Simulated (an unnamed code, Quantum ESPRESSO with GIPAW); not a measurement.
# AgBr: NMR parameters from first principles

Wanted: NMR shieldings for each site of AgBr.

Program: Quantum ESPRESSO with GIPAW 8.0dev (patched build). Level of theory: DFT, PBE, plane-wave PAW (pslibrary 1.0.0 recipes), scalar-relativistic, GIPAW; a patched development version of the program. Results are calculated unless marked as measured.

**1. Set-up**

It takes space group Fm-3m (No. 225, cubic). The conventional cell has a = 5.740 Å, b = 5.740 Å, c = 5.740 Å, α = 90.00°, β = 90.00°, γ = 90.00°. Ag has 6 Br at 2.87 Å nearest. Nearest to Br lie 6 Ag at 2.87 Å. Farther neighbours and most contacts between anions are not listed.

The cell is an entry of the Crystallography Open Database; it need not be the form that is stable at ambient conditions.

A relaxation of the atoms beforehand (unnamed code) moved none by more than 0.003 Å.

**2. Ground state**

The shielding is a linear response of the occupied states, which this run provides. It is converged far beyond what an energy needs, since the response uses the wavefunctions themselves. No empty states are asked for: the response is solved without them. The mesh has a spacing of 0.28 Å⁻¹ at most. The PAW files were made with ld1.x from the pslibrary 1.0.0 recipes, with GIPAW reconstruction switched on.

Contents of scf.in:

```
&control
  calculation = 'scf'
  prefix = 'x'
  outdir = './tmp/'
  pseudo_dir = './'
/
&system
  ibrav = 0
  nat = 2
  ntyp = 2
  ecutwfc = 55
  ecutrho = 330
  nbnd = 9
/
&electrons
  conv_thr = 1.0d-10
  mixing_beta = 0.7
  electron_maxstep = 100
/
ATOMIC_SPECIES
  Ag 107.868 Ag.pbe-n-kjpaw_psl.1.0.0-gipaw.UPF
  Br 79.904 Br.pbe-n-kjpaw_psl.1.0.0-gipaw.UPF
CELL_PARAMETERS angstrom
  0.00000000 2.87015000 2.87015000
  2.87015000 0.00000000 2.87015000
  2.87015000 2.87015000 0.00000000
ATOMIC_POSITIONS crystal
  Ag 0.00000000 0.00000000 0.00000000
  Br 0.50000000 0.50000000 0.50000000
K_POINTS automatic
  7 7 7 0 0 0
```

Run with:

```console
mpirun -np 2 pw.x -nk 2 -in scf.in > scf.out
```

Output:

```text
using ibrav=0 with symmetry is DISCOURAGED, use correct ibrav instead

     bravais-lattice index     =            0
     lattice parameter (alat)  =       7.6704  a.u.
     unit-cell volume          =     319.1100 (a.u.)^3
     number of atoms/cell      =            2
     number of atomic types    =            2
     number of electrons       =        18.00
     number of Kohn-Sham states=            9
     kinetic-energy cutoff     =      55.0000  Ry
     charge density cutoff     =     330.0000  Ry
     scf convergence threshold =      1.0E-10
     mixing beta               =       0.7000
     number of iterations used =            8  plain     mixing
     Exchange-correlation= SLA-PW-PBX-PBC
                           (   1   4   3   4   0   0   0)
[...]
Ag               11.00   107.86800     Ag( 1.00)
     Br                7.00    79.90400     Br( 1.00)

     48 Sym. Ops., with inversion, found
[...]
number of k points=    20
[...]
Dense  grid:    32311 G-vectors     FFT dimensions: (  45,  45,  45)

     Smooth grid:    17477 G-vectors     FFT dimensions: (  40,  40,  40)

     Initial potential from superposition of free atoms

     starting charge      17.9996, renormalised to      18.0000
     Starting wfcs are   13 randomized atomic wfcs

     Self-consistent Calculation

     iteration #  1     ecut=    55.00 Ry     beta= 0.70
     Davidson diagonalization with overlap
     ethr =  1.00E-02,  avg # of iterations =  1.0

     Threshold (ethr) on eigenvalues was too large:
     Diagonalizing with lowered threshold

     Davidson diagonalization with overlap
     ethr =  2.23E-04,  avg # of iterations =  3.2

     total energy              =    -559.70092944 Ry
     estimated scf accuracy    <       0.02728805 Ry

     iteration #  2     ecut=    55.00 Ry     beta= 0.70
     Davidson diagonalization with overlap
     ethr =  1.52E-04,  avg # of iterations =  2.2

     total energy              =    -559.70860935 Ry
     estimated scf accuracy    <       0.01368556 Ry

     iteration #  3     ecut=    55.00 Ry     beta= 0.70
[...]
total energy              =    -559.71173148 Ry
     estimated scf accuracy    <       0.00024598 Ry

[...]
total energy              =    -559.71186447 Ry
[...]
iteration # 11     ecut=    55.00 Ry     beta= 0.70
     Davidson diagonalization with overlap
     ethr =  6.68E-12,  avg # of iterations =  4.7

     total energy              =    -559.71186447 Ry
     estimated scf accuracy    <          1.3E-10 Ry

     iteration # 12     ecut=    55.00 Ry     beta= 0.70
     Davidson diagonalization with overlap
     ethr =  6.96E-13,  avg # of iterations =  1.6

     End of self-consistent calculation
     [one-electron energies left out]

!    total energy              =    -559.71186447 Ry
     total all-electron energy =    -15845.253665 Ry
     estimated scf accuracy    <          5.7E-11 Ry

     The total energy is the sum of the following terms:
     one-electron contribution =     -12.44005312 Ry
     hartree contribution      =      24.13928165 Ry
     xc contribution           =     -31.08262879 Ry
     ewald contribution        =     -87.32308202 Ry
     one-center paw contrib.   =    -453.00538219 Ry

     convergence has been achieved in  12 iterations
[...]
JOB DONE.
```

It took 13 s on 2 MPI ranks of Arm Neoverse V1, shared host; peak memory 0.28 GiB.

It converged in 12 cycles to an estimated accuracy of 6e-11 Ry, on 20 irreducible k-points.

**3. GIPAW: job nmr**

A uniform field breaks periodicity, so gipaw.x applies it as a wave of small q and takes the limit. It solves for the first-order states, builds the induced current and gets the field at each nucleus by Biot–Savart; the PAW spheres add what the smooth waves miss near the nuclei. pawproj makes the reconstruction use the PAW data sets' own projectors.

Contents of nmr.in:

```
&inputgipaw
  job = 'nmr'
  prefix = 'x'
  tmp_dir = './tmp/'
  restart_mode = 'from_scratch'
  verbosity = 'low'
  q_gipaw = 0.01
  spline_ps = .true.
  conv_threshold = 1.0d-14
  use_nmr_macroscopic_shape = .true.
  pawproj(1) = .true.
  pawproj(2) = .true.
/
```

Run with:

```console
mpirun -np 2 gipaw.x -nk 2 -in nmr.in > nmr.out
```

Output:

```text
[banner, memory and clock lines left out]
[a note of our patched build left out]

     Parallelizing q-star over 1 images

     IMPORTANT: XC functional enforced from input :
     Exchange-correlation= PBE
                           (   1   4   3   4   0   0   0)
     Any further DFT definition will be discarded
     Please, verify this is what you really want
[...]
alpha_pv=     30.0586 eV

     spline_ps is .false., expect some extrapolation errors

     q-space interpolation up to    66.00 Rydberg

     GIPAW job: nmr
     NMR macroscopic correction: yes
             0.6667          0.0000          0.0000
             0.0000          0.6667          0.0000
             0.0000          0.0000          0.6667
[...]
Computing the magnetic susceptibility     isolve=0    ethr=  0.1000E-13
     Starting from scratch
     k-point #    1 of    10      pool #  1    cpu time:       1.5
[...]
End of magnetic susceptibility calculation

     f-sum rule (1st term):
           -16.8025          0.0000         -0.0000
            -0.0000        -16.8025         -0.0000
            -0.0000         -0.0000        -16.8025

     f-sum rule (2nd term):
             0.0132         -0.0000         -0.0000
            -0.0000          0.0132         -0.0000
            -0.0000         -0.0000          0.0132

     f-sum rule (should be   -16.7765):
           -16.7893          0.0000         -0.0000
            -0.0000        -16.7893         -0.0000
            -0.0000         -0.0000        -16.7893

[... susceptibilities left out ...]
     Contributions to the NMR chemical shifts: -------------------------------

     Macroscopic shape contribution in ppm:                   14.30
            14.2974         -0.0000         -0.0000
            -0.0000         14.2974         -0.0000
            -0.0000         -0.0000         14.2974

     Core contribution in ppm:

     Atom  1  Ag  pos: (  0.000000  0.000000  0.000000)  core sigma:        4674.30
     Atom  2  Br  pos: (  0.707107  0.707107  0.707107)  core sigma:        3103.41

     Bare contribution in ppm:

     Atom  1  Ag  pos: (  0.000000  0.000000  0.000000)  bare sigma:          37.28
[...]
Atom  2  Br  pos: (  0.707107  0.707107  0.707107)  bare sigma:          48.26
[...]
Diamagnetic contribution in ppm:

     Atom  1  Ag  pos: (  0.000000  0.000000  0.000000)  dia sigma:          62.10
[...]
Atom  2  Br  pos: (  0.707107  0.707107  0.707107)  dia sigma:          -1.78
[...]
Paramagnetic contribution in ppm:

     Atom  1  Ag  pos: (  0.000000  0.000000  0.000000)  para sigma:        -182.30
[...]
Atom  2  Br  pos: (  0.707107  0.707107  0.707107)  para sigma:       -1267.57
[...]
Paramagnetic US occ-occ contribution in ppm:

     Atom  1  Ag  pos: (  0.000000  0.000000  0.000000)  para_oo sigma:           1.46
[...]
Atom  2  Br  pos: (  0.707107  0.707107  0.707107)  para_oo sigma:          -3.92
[...]
Paramagnetic US L_R Q_R contribution in ppm:

     Atom  1  Ag  pos: (  0.000000  0.000000  0.000000)  para_lq sigma:       -1278.40
[...]
Atom  2  Br  pos: (  0.707107  0.707107  0.707107)  para_lq sigma:         527.93
[...]
Total NMR chemical shifts in ppm: ---------------------------------------
     (adopting the Simpson convention for anisotropy and asymmetry)-----------

     Atom  1  Ag  pos: (  0.000000  0.000000  0.000000)  Total sigma:        3328.74
          3328.7390          0.0000          0.0000
             0.0000       3328.7390          0.0000
             0.0000          0.0000       3328.7390

     Ag      1    anisotropy:     -0.00    eta:    0.0000
[...]
Atom  2  Br  pos: (  0.707107  0.707107  0.707107)  Total sigma:        2420.63
          2420.6346         -0.0000         -0.0000
            -0.0000       2420.6346         -0.0000
            -0.0000         -0.0000       2420.6346

     Br      2    anisotropy:     -0.00    eta:    0.0000
[...]
```

Wall time 1.7 min (2 MPI ranks); peak memory 0.19 GiB.

The f-sum rule is met to 0.013 of 16.8 (0.08 %). Converged shieldings require that this miss be small, but a small miss does not prove them.

From the symmetric part of each tensor, with principal values σ11 ≤ σ22 ≤ σ33: σ_iso is their mean, the span is σ33 − σ11 and the skew 3(σ_iso − σ22)/span. (gipaw.x prints an anisotropy in another convention.)

```csv
site,atom no.,atoms in cell,σ_iso (ppm),span (ppm),skew
Ag,1,1,3314,0,-
Br,2,1,2406,0,-
```

The printed totals hold a macroscopic shape term of 14.3 ppm, which is taken off the shieldings here and below (some reference lines add a sphere's term back, as they say). It is the term of a spherical sample, from the valence susceptibility, a rough estimate, since the susceptibility converges slowly and lacks part of the PAW terms. Differences within the crystal don't depend on it, but shieldings of different compounds can't be compared to better than about that much without it.

Ag and Br sit on cubic site symmetry, where the tensor must be isotropic.

How the isotropic values are made up (ppm). The core part is that of the free atom's core; bare is the current of the smooth valence states; the last two are what the PAW spheres add to the diamagnetic and the paramagnetic current:

```csv
site,core,bare,"reconstruction, dia","reconstruction, para"
Ag,4674.3,37.3,62.1,-1459.2
Br,3103.4,48.3,-1.8,-743.6
```

The quadrupolar nuclei (81Br) sit on sites where the field gradient vanishes by symmetry, so they have no quadrupolar coupling.

**4. Sites, surroundings and shifts**

Covalently bonded atoms count as neighbours within 1.18 times the sum of their radii. Otherwise a cation's neighbours lie within 1.2 times its shortest bond (1.3 for large cations, each anion's radius taken off where they differ), and an anion's are the cations that count it.

```csv
site,atom no.,atoms in cell,surroundings,bonds (Å),σ_iso (ppm)
Ag,1,1,AgBr6,2.870,3314
Br,2,1,bound to Ag6,2.870,2406
```

**5. What the settings change**

Each row names what was changed: another file of one element tests how much hangs on the way the file is built; another functional shows how far the paramagnetic term hangs on the exchange-correlation form.

Changes of σ_iso (ppm) against the run above (PBE, cutoffs 55 and 330 Ry, mesh 7×7×7, 3.9 min). Times are CPU times of pw.x and gipaw.x together, on 2 MPI ranks of Arm Neoverse V1, shared host; on a shared host they are rough. A run is marked as doubtful where the f-sum miss passes 0.015 electrons, or that much for each three atoms in larger cells (with Tl, Pb, Hg, Bi or Sn a third of that, or a mesh spacing over 0.26 Å⁻¹), or where the susceptibility is unphysically large.

```csv
run,CPU time,f-sum miss,Ag,Br
"file Br.pbe-dn-kjpaw, cutoffs 65 and 390 Ry",8 min,0.013,-2.2,-39.3
"file Ag.pbe-spn-kjpaw, cutoffs 70 and 420 Ry (marked)",10 min,0.018,-40.5,-8.5
Wu-Cohen (marked),3.8 min,0.016,-53.4,-47.3
LDA (marked),3.7 min,0.018,-82.0,-105.1
```

The largest move is -105.1 ppm, on Br, from LDA.

**6. A bad input**

One more run, with a slip of the kind that is easily made.

scf.in, as its differences from that of step 2:

```diff
@@ -10,4 +10,4 @@
   ntyp = 2
-  ecutwfc = 55
-  ecutrho = 330
+  ecutwfc = 35
+  ecutrho = 140
   nbnd = 9
```

Run with:

```console
mpirun -np 2 pw.x -nk 2 -in scf.in > scf.out
```

This SCF reached its threshold; then the response:

nmr.in is that of step 3.

Run with:

```console
mpirun -np 2 gipaw.x -nk 2 -in nmr.in > nmr.out
```

Output:

```text
[banner, memory and clock lines left out]
[a note of our patched build left out]

     Parallelizing q-star over 1 images

     IMPORTANT: XC functional enforced from input :
     Exchange-correlation= PBE
                           (   1   4   3   4   0   0   0)
     Any further DFT definition will be discarded
     Please, verify this is what you really want
[...]
alpha_pv=     30.0529 eV

     spline_ps is .false., expect some extrapolation errors

     q-space interpolation up to    42.00 Rydberg

     GIPAW job: nmr
     NMR macroscopic correction: yes
             0.6667          0.0000          0.0000
             0.0000          0.6667          0.0000
             0.0000          0.0000          0.6667
[...]
Computing the magnetic susceptibility     isolve=0    ethr=  0.1000E-13
     Starting from scratch
     k-point #    1 of    10      pool #  1    cpu time:       1.1
[...]
End of magnetic susceptibility calculation

     f-sum rule (1st term):
           -16.7958          0.0000          0.0000
[...]
Paramagnetic contribution in ppm:

     Atom  1  Ag  pos: (  0.000000  0.000000  0.000000)  para sigma:        -184.46
[...]
Atom  2  Br  pos: (  0.707107  0.707107  0.707107)  para sigma:       -1267.62
[...]
Paramagnetic US occ-occ contribution in ppm:

     Atom  1  Ag  pos: (  0.000000  0.000000  0.000000)  para_oo sigma:          -0.05
[...]
Atom  2  Br  pos: (  0.707107  0.707107  0.707107)  para_oo sigma:          -3.88
[...]
Paramagnetic US L_R Q_R contribution in ppm:

     Atom  1  Ag  pos: (  0.000000  0.000000  0.000000)  para_lq sigma:       -1248.93
[...]
Atom  2  Br  pos: (  0.707107  0.707107  0.707107)  para_lq sigma:         522.14
[...]
Total NMR chemical shifts in ppm: ---------------------------------------
     (adopting the Simpson convention for anisotropy and asymmetry)-----------

     Atom  1  Ag  pos: (  0.000000  0.000000  0.000000)  Total sigma:        3354.32
[...]
Ag      1    anisotropy:      0.00    eta:    0.0000
[...]
Atom  2  Br  pos: (  0.707107  0.707107  0.707107)  Total sigma:        2414.31
[...]
Br      2    anisotropy:      0.00    eta:    0.0000
[...]
```

Run time: 47 s. Hardware: 2 MPI ranks; peak memory 0.12 GiB; 95 s of CPU time.

The run ends without an error, but the fault (a lowered wave cutoff with a density cutoff of only 4 times it) moves σ_iso of Ag by +25.6 ppm (both without the shape term); the f-sum rule is missed by 0.0020 electrons. Its numbers are not to be used. The smooth density needs four times the wave cutoff, and augmentation charges more.

**7. Results**

- 81Br shielding without shape term: 2406 ppm
- 109Ag shielding without shape term: 3314 ppm

What this shows: 81Br has one site (bound to Ag6), with isotropic shielding 2406 ppm (shape term left out). A shift needs a reference, δ = σ_ref − σ, fixed on measured compounds; for 81Br of this kind at this level too few were at hand, or they scattered too widely about a line, so none is given. A finer mesh and a higher cutoff were not carried through on these files. The largest change with the functional is 105.1 ppm in absolute shielding; part of that drops out once each functional has its own reference line. The scalar-relativistic files are used with non-relativistic response operators, which weighs most on the heavy atoms' own shieldings. This build of gipaw.x prints that it is not audited and that its numbers are no references by themselves. It also reports spline_ps as false although the input sets it; why was not traced.

[Banner, clock, file and message-heading lines were taken out of the pw.x and gipaw.x logs.]

[Logs are printed without paths, hosts, clocks, repeated set-up lines and the standing remarks that a program may print on its own settings, such as how far it seeks lower states.]

[Hosts, paths, dates, database ids (printed as entryN), source tags and the programs' standing remarks are cut or masked in the printed files.]

[Where no reference line passes its bar on scatter, no shift is given, so a measured shift of this compound may stand uncompared.]
